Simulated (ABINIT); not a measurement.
A series of runs on LiCl (Fm-3m).

```
Li Cl
1.0
     0.00000    2.57150    2.57150
     2.57150    0.00000    2.57150
     2.57150    2.57150    0.00000
Li Cl
1 1
Direct
  0.00000 0.00000 0.00000
  0.50000 0.50000 0.50000
```

The cell and positions come from the Crystallography Open Database and are kept as given unless a step says otherwise.

G0W0 on PBE (6×6×6 mesh, Godby-Needs plasmon pole), bands and screening cutoff raised together. Program: ABINIT 10.8.3.

```csv
run,1000 / bands,G0W0 gap (eV)
"406 bands, screening to 359.2 eV",2.463,9.056
"176 bands, screening to 203.5 eV",5.682,8.993
"112 bands, screening to 149.7 eV",8.929,8.934
```

Q: Fit the values against 1000 / bands by a straight line and predict the withheld run, 265 bands, screening to 269.4 eV (1000 / bands = 3.774). How good is the prediction?

Least squares: the means are x = 5.691 and y = 8.994 eV; Σ(x − x̄)(y − ȳ) = -0.3944 and Σ(x − x̄)² = 20.9, so the slope is -0.01887.

G0W0: 9.102 −0.01887 x eV, with an r.m.s. residual of 0.001 eV. It predicts 9.031 eV; the run gave 9.031 eV, a miss of +0.000 eV, 0 % of the range of the series. The prediction is good.

The intercept estimates the gap at the basis limit on this mesh.

Limits: not at the basis limit.

Wall times in the study that this comes from, which may hold more runs than are used here (ABINIT, PBE, LiCl, 2 atoms, cutoff 33 Ha), all on 8 MPI ranks of Arm Neoverse N1, shared host:

| run | k-mesh | bands | screening cutoff | frequencies | wall time |
| --- | --- | --- | --- | --- | --- |
| SCF | 8×8×8 | – | – | – | 6.3 s |
| states at fixed density | 6×6×6 | 876 | – | – | 34 s |
| screening | 6×6×6 | 112 | 5.5 Ha | plasmon pole | 67 s |
| G0W0 self-energy | 6×6×6 | 112 | 5.5 Ha | plasmon pole | 14 s |
| screening | 6×6×6 | 176 | 7.5 Ha | plasmon pole | 2 min |
| G0W0 self-energy | 6×6×6 | 176 | 7.5 Ha | plasmon pole | 42 s |
| screening | 6×6×6 | 265 | 9.9 Ha | plasmon pole | 6.5 min |
| G0W0 self-energy | 6×6×6 | 265 | 9.9 Ha | plasmon pole | 2.2 min |
| screening | 6×6×6 | 406 | 13.2 Ha | plasmon pole | 22 min |
| G0W0 self-energy | 6×6×6 | 406 | 13.2 Ha | plasmon pole | 8.7 min |

Each time is that of one step. Some steps read the files of earlier runs, which need not all be listed here.

[Paths, hosts, dates, memory and timing lines, banners, echoed tables and standing remarks are left out of the program output.]

[Logs are printed without paths, hosts, clocks, repeated set-up lines and the standing remarks that a program may print on its own settings, such as how far it seeks lower states.]

[Runs of the session that timed out or met a known fault of the program may be left out.]

[Hosts, paths, dates, database ids (printed as entryN), source tags and the programs' standing remarks are cut or masked in the printed files.]

[G0W0 gaps are taken among the corrected bands and points alone; a level outside them can change the order at an edge.]

[Where the unnamed code stands beside ABINIT at settings called matched, ABINIT's density can come from a denser mesh and the files from another edition; pairs whose starting gaps differed by over 0.03 eV were left out, so agreement reads better than it is.]
